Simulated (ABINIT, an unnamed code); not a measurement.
# How the form of the self-energy moves the gap of CsI (Pm-3m), part 2 of 2

Aim: compare treatments of exchange, screening and correlation for the gap of CsI (Pm-3m).

ABINIT 10.8.3.22 (patched build); LDA and many-body steps on it, plane waves. Known limits of the many-body steps: not at the basis limit; no spin-orbit coupling; coarse k mesh.

So far. Step 5 (G0W0, Hybertsen-Louie plasmon pole): Against G0W0 in ABINIT (2×2×2 mesh, 71 bands, screening to 114.3 eV, Godby-Needs plasmon pole), the gap moves by +0.066 eV. Step 6 (G0W0, Engel-Farid plasmon pole): Against G0W0 in ABINIT (2×2×2 mesh, 71 bands, screening to 114.3 eV, Godby-Needs plasmon pole), the gap moves by +0.015 eV.

### Step 7. One-shot COHSEX

This step: one-shot COHSEX on LDA, plane waves, norm-conserving pseudopotentials.

File run.abi:

```
acell 3*1.0 Angstrom
rprim 
  4.566700000000 0.000000000000 0.000000000000
  0.000000000000 4.566700000000 0.000000000000
  0.000000000000 0.000000000000 4.566700000000
ntypat 2
znucl 55 53
natom 2
typat 1 2
xred 
  0.000000000000 0.000000000000 0.000000000000
  0.500000000000 0.500000000000 0.500000000000
pp_dirpath "pseudos"
pseudos "Cs.upf, I.upf"
ecut 31
ngkpt 2 2 2
nshiftk 1
shiftk 0 0 0
kptopt 1
chksymbreak 0
istwfk *1
occopt 1
irdwfk 1
optdriver 4
nband 71
gwcalctyp 7
ecutsigx 31
symsigma 1
nkptgw 2
kptgw 
  0.5000000000 0.5000000000 0.0000000000
  0.0000000000 0.0000000000 0.0000000000
bdgw 
  6 10
  6 11
ecuteps 4.2
irdscr 1
indata_prefix "in"
outdata_prefix "out"
tmpdata_prefix "tmp"
```

Launch:

```bash
$ abinit run.abi > log
```

Numbers of over 12 decimals in the logs are rounded to 6 here.

The program printed:

```text
.Version 10.8.3.22 of ABINIT. v10.8.2 released Aug 2026.

 Symmetries : space group Pm -3 m (#221); Bravais cP (primitive cubic)
[... echo of the input left out ...]
== DATASET  1 ==================================================================
-   mpi_nproc: 1, omp_nthreads: -1 (-1 if OMP is not activated)

--- !DatasetInfo
iteration_state: {dtset: 1, }
dimensions: {natom: 2, nkpt: 4, mband: 71, nsppol: 1, nspinor: 1, nspden: 1, mpw: 5400, }
cutoff_energies: {ecut:  31.0, pawecutdg:  -1.0, }
[...]
Band     E0 <VxcDFT>   SigX SigC(E0)      Z dSigC/dE  Sig(E)    E-E0       E
[...]
10   5.209  -7.250  -3.012  -4.080   1.000   0.000  -7.092   0.158   5.367
       11   5.209  -7.250  -3.012  -4.080   1.000   0.000  -7.092   0.158   5.367

== END DATASET(S) ==============================================================
================================================================================

 -outvars: echo values of variables after computation  --------
           etotal      0.0000000000E+00
            nband          71
             nkpt           4
          spgroup         221
 [... the other variables as echoed above ...]

 Calculation completed.
```

Numbers from this step:

```yaml
quasiparticle_gap_on_the_points_computed: 6.406 eV
starting_gap_on_the_mesh: 3.524 eV
k_of_the_valence_top: 0.5, 0.5, 0
k_of_the_conduction_bottom: 0, 0, 0
least_direct_quasiparticle_gap_on_the_computed_points: 6.489 eV
```

Against G0W0 in ABINIT (2×2×2 mesh, 71 bands, screening to 114.3 eV, Godby-Needs plasmon pole), the gap moves by +1.046 eV.

### Step 8. One-shot Hartree-Fock

This step: one-shot Hartree-Fock on LDA, plane waves, norm-conserving pseudopotentials.

run.abi, as its differences from that of step 7:

```diff
@@ -24,4 +24,4 @@
 optdriver 4
-nband 71
-gwcalctyp 7
+nband 12
+gwcalctyp 5
 ecutsigx 31
@@ -35,4 +35,4 @@
   6 11
-ecuteps 4.2
-irdscr 1
+ixc_sigma 40
+fftgw 31
 indata_prefix "in"
```

Launch:

```bash
$ abinit run.abi > log
```

The program printed:

```text
.Version 10.8.3.22 of ABINIT. v10.8.2 released Aug 2026.

 Symmetries : space group Pm -3 m (#221); Bravais cP (primitive cubic)
[... echo of the input left out ...]
== DATASET  1 ==================================================================
-   mpi_nproc: 1, omp_nthreads: -1 (-1 if OMP is not activated)

--- !DatasetInfo
iteration_state: {dtset: 1, }
dimensions: {natom: 2, nkpt: 4, mband: 12, nsppol: 1, nspinor: 1, nspden: 1, mpw: 5400, }
cutoff_energies: {ecut:  31.0, pawecutdg:  -1.0, }
[...]
Band     E0 <VxcDFT>   SigX SigC(E0)      Z dSigC/dE  Sig(E)    E-E0       E
[...]
10   5.209  -7.250  -3.012   0.000   1.000   0.000  -3.012   4.238   9.447
       11   5.209  -7.250  -3.012   0.000   1.000   0.000  -3.012   4.238   9.447

== END DATASET(S) ==============================================================
================================================================================

 -outvars: echo values of variables after computation  --------
           etotal      0.0000000000E+00
            nband          12
             nkpt           4
          spgroup         221
 [... the other variables as echoed above ...]

 Calculation completed.
```

This step gave:

* quasiparticle gap on the points computed: 10.94 eV
* starting gap on the mesh: 3.524 eV
* k of the valence top: 0.5, 0.5, 0
* k of the conduction bottom: 0, 0, 0
* least direct quasiparticle gap on the computed points: 11.01 eV

Against G0W0 in ABINIT (2×2×2 mesh, 71 bands, screening to 114.3 eV, Godby-Needs plasmon pole), the gap moves by +5.579 eV.

### Step 9. Screening, 2×2×2 mesh, 71 bands, screening to 114.3 eV

This step: RPA screening on LDA, plane waves, norm-conserving pseudopotentials.

run.abi, as its differences from that of step 8:

```diff
@@ -23,16 +23,14 @@
 irdwfk 1
-optdriver 4
-nband 12
-gwcalctyp 5
-ecutsigx 31
-symsigma 1
-nkptgw 2
-kptgw 
-  0.5000000000 0.5000000000 0.0000000000
-  0.0000000000 0.0000000000 0.0000000000
-bdgw 
-  6 10
-  6 11
-ixc_sigma 40
-fftgw 31
+optdriver 3
+nband 71
+ecuteps 4.2
+inclvkb 2
+awtr 1
+symchi 1
+gwcalctyp 2
+nfreqre 16
+freqremax 40 eV
+nfreqim 8
+spmeth 1
+nomegasf 120
 indata_prefix "in"
```

Launch:

```bash
$ abinit run.abi > log
```

The program printed:

```text
.Version 10.8.3.22 of ABINIT. v10.8.2 released Aug 2026.

 Symmetries : space group Pm -3 m (#221); Bravais cP (primitive cubic)
[... echo of the input left out ...]
== DATASET  1 ==================================================================
-   mpi_nproc: 1, omp_nthreads: -1 (-1 if OMP is not activated)

--- !DatasetInfo
iteration_state: {dtset: 1, }
dimensions: {natom: 2, nkpt: 4, mband: 71, nsppol: 1, nspinor: 1, nspden: 1, mpw: 5400, }
cutoff_energies: {ecut:  31.0, pawecutdg:  -1.0, }
electrons: {nelect:   1.60000000E+01, charge:   0.00000000E+00, occopt:   1.00000000E+00, tsmear:   1.00000000E-02, }

 SCREENING: Calculation of the susceptibility and dielectric matrices

 Based on a program developped by R.W. Godby, V. Olevano, G. Onida, and L. Reining.
 Incorporated in ABINIT by V. Olevano, G.-M. Rignanese, and M. Torrent.
.Using double precision arithmetic ; gwpc =  8

[... cell and pseudopotentials left out ...]
--------------------------------------------------------------------------------

 ==== K-mesh for the wavefunctions ====
 Number of points in the irreducible wedge :     4
[... list of points left out ...]
 Together with 48 symmetry operations and time-reversal symmetry
 yields     8 points in the full Brillouin Zone.

 ==== Q-mesh for the screening function ====
 Number of points in the irreducible wedge :     4
[... list of points left out ...]
 Together with 48 symmetry operations and time-reversal symmetry
 yields     8 points in the full Brillouin Zone.

 setmesh: FFT mesh size selected  =    30x   30x   30
          total number of points  =        27000

 vcoul_init : cutoff-mode = AUXILIARY_FUNCTION
 q-points for optical limit:   1
     1)      0.000010    0.000020    0.000030

- screening: taking advantage of time-reversal symmetry
- Maximum band index for partially occupied states nbvw = 8
- Remaining bands to be divided among processors   nbcw = 63
- Number of bands treated by each node ~63

 Number of electrons calculated from density =   16.0000; Expected =   16.0000
 average of density, n =  0.024895
 r_s =    2.1245
 omega_plasma =   15.2200 [eV]

 calculating chi0 at frequencies [eV] :
  1    0.000000E+00    0.000000E+00
  2    2.666667E+00    0.000000E+00
  3    5.333333E+00    0.000000E+00
[...]
23    0.000000E+00    3.876259E+01
 24    0.000000E+00    5.457815E+01

--------------------------------------------------------------------------------
  q-point number  1        q = ( 0.000000, 0.000000, 0.000000) [r.l.u.]
--------------------------------------------------------------------------------
[... chi0 elements left out ...]
  [... further frequencies ...]

 No. of calculated frequencies >  15, stop printing
 For q-point:  0.000010 0.000020 0.000030
  dielectric constant =   4.2027
  dielectric constant without local fields =   5.0248

  Average fulfillment of the sum rule on Im[epsilon] for q-point    1 :     77.36  [%]
[... wings left out ...]
  q-point number  2        q = ( 0.500000, 0.000000, 0.000000) [r.l.u.]
--------------------------------------------------------------------------------
[... chi0 elements left out ...]
  [... further frequencies ...]

 No. of calculated frequencies >  15, stop printing
  Average fulfillment of the sum rule on Im[epsilon] for q-point    2 :     89.29  [%]

 [... 2 further q-points ...]
```

This step gave:

```
ε∞ with local fields, on this mesh, along the program's q direction : 4.203
the same without local fields                                       : 5.025
plasma frequency                                                    : 15.22 eV
plane waves in the screening matrix                                 : 251
```

### Step 10. G0W0, contour deformation

This step: G0W0 on LDA, plane waves, norm-conserving pseudopotentials.

run.abi, as its differences from that of step 9:

```diff
@@ -23,14 +23,16 @@
 irdwfk 1
-optdriver 3
+optdriver 4
 nband 71
+gwcalctyp 2
+ecutsigx 31
+symsigma 1
+nkptgw 2
+kptgw 
+  0.5000000000 0.5000000000 0.0000000000
+  0.0000000000 0.0000000000 0.0000000000
+bdgw 
+  6 10
+  6 11
 ecuteps 4.2
-inclvkb 2
-awtr 1
-symchi 1
-gwcalctyp 2
-nfreqre 16
-freqremax 40 eV
-nfreqim 8
-spmeth 1
-nomegasf 120
+irdscr 1
 indata_prefix "in"
```

Launch:

```bash
$ abinit run.abi > log
```

The program printed:

```text
.Version 10.8.3.22 of ABINIT. v10.8.2 released Aug 2026.

 Symmetries : space group Pm -3 m (#221); Bravais cP (primitive cubic)
[... echo of the input left out ...]
== DATASET  1 ==================================================================
-   mpi_nproc: 1, omp_nthreads: -1 (-1 if OMP is not activated)

--- !DatasetInfo
iteration_state: {dtset: 1, }
dimensions: {natom: 2, nkpt: 4, mband: 71, nsppol: 1, nspinor: 1, nspden: 1, mpw: 5400, }
cutoff_energies: {ecut:  31.0, pawecutdg:  -1.0, }
[...]
Band     E0 <VxcDFT>   SigX SigC(E0)      Z dSigC/dE  Sig(E)    E-E0       E
[...]
11   5.209  -7.250  -3.012  -3.064   0.814  -0.229  -6.294   0.956   6.165
       11   0.000   0.000   0.000  -0.000   0.000   0.000  -0.000  -0.000  -0.000

== END DATASET(S) ==============================================================
================================================================================

 -outvars: echo values of variables after computation  --------
           etotal      0.0000000000E+00
            nband          71
             nkpt           4
          spgroup         221
 [... the other variables as echoed above ...]

 Calculation completed.
```

Numbers from this step:

```yaml
g0w0_gap_on_the_points_computed: 5.3 eV
starting_gap_on_the_mesh: 3.524 eV
k_of_the_valence_top: 0.5, 0.5, 0
k_of_the_conduction_bottom: 0, 0, 0
least_direct_g0w0_gap_on_the_computed_points: 5.393 eV
```

Against G0W0 in ABINIT (2×2×2 mesh, 71 bands, screening to 114.3 eV, Godby-Needs plasmon pole), the gap moves by −0.060 eV.

### Step 11. Side by side

```csv
run,mesh,bands,screening cutoff (eV),DFT gap (eV),gap on the mesh (eV),direct (eV),ε∞ used
"G0W0, Godby-Needs plasmon pole",2×2×2,71,114.3,3.524,5.360,5.452,4.20
"G0W0, Hybertsen-Louie plasmon pole",2×2×2,71,114.3,3.524,5.426,5.516,4.20
"G0W0, Engel-Farid plasmon pole",2×2×2,71,114.3,3.524,5.375,5.469,4.20
one-shot COHSEX,2×2×2,71,114.3,3.524,6.406,6.489,4.20
one-shot Hartree-Fock,2×2×2,-,-,3.524,10.939,11.008,-
"G0W0, contour deformation",2×2×2,71,114.3,3.524,5.300,5.393,4.20
```

### Step 12. Outcome

| Quantity | Value |
| --- | --- |
| G0W0, Godby-Needs plasmon pole | 5.360 eV |
| G0W0, Hybertsen-Louie plasmon pole | 5.426 eV |
| G0W0, Engel-Farid plasmon pole | 5.375 eV |
| one-shot COHSEX | 6.406 eV |
| one-shot Hartree-Fock | 10.939 eV |
| G0W0, contour deformation | 5.300 eV |
| known limits | not at the basis limit; no spin-orbit coupling; coarse k mesh |

In words: G0W0, Hybertsen-Louie plasmon pole: +0.066 eV against G0W0, Godby-Needs plasmon pole. G0W0, Engel-Farid plasmon pole: +0.015 eV against G0W0, Godby-Needs plasmon pole. One-shot COHSEX: +1.046 eV against G0W0, Godby-Needs plasmon pole. One-shot Hartree-Fock: +5.579 eV against G0W0, Godby-Needs plasmon pole. G0W0, contour deformation: −0.060 eV against G0W0, Godby-Needs plasmon pole. Bare exchange alone opens the gap to 10.94 eV; against G0W0, correlation takes back 5.58 eV. Static COHSEX lies above G0W0: it lacks the factor Z and overstates the Coulomb hole of the filled states. Bands and cutoff are finite, so the gap is not at the basis limit. The miss can reach some tenths of an eV and take either sign; the mesh is an error of its own. In the G0W0 runs levels were corrected at 2 k points alone, so a gap called «on the mesh» is the least over those, and an edge elsewhere would be missed. The 2×2×2 mesh is coarse for this cell, which bears on the long-range parts of exchange and screening. The many-body steps are scalar-relativistic: spin-orbit coupling is not in them.

[Paths, hosts, dates, memory and timing lines, banners, echoed tables and standing remarks are left out of the program output.]

[Logs are printed without paths, hosts, clocks, repeated set-up lines and the standing remarks that a program may print on its own settings, such as how far it seeks lower states.]

[Runs of the session that timed out or met a known fault of the program may be left out.]

[Hosts, paths, dates, database ids (printed as entryN), source tags and the programs' standing remarks are cut or masked in the printed files.]

[G0W0 gaps are taken among the corrected bands and points alone; a level outside them can change the order at an edge.]

[Where the unnamed code stands beside ABINIT at settings called matched, ABINIT's density can come from a denser mesh and the files from another edition; pairs whose starting gaps differed by over 0.03 eV were left out, so agreement reads better than it is.]
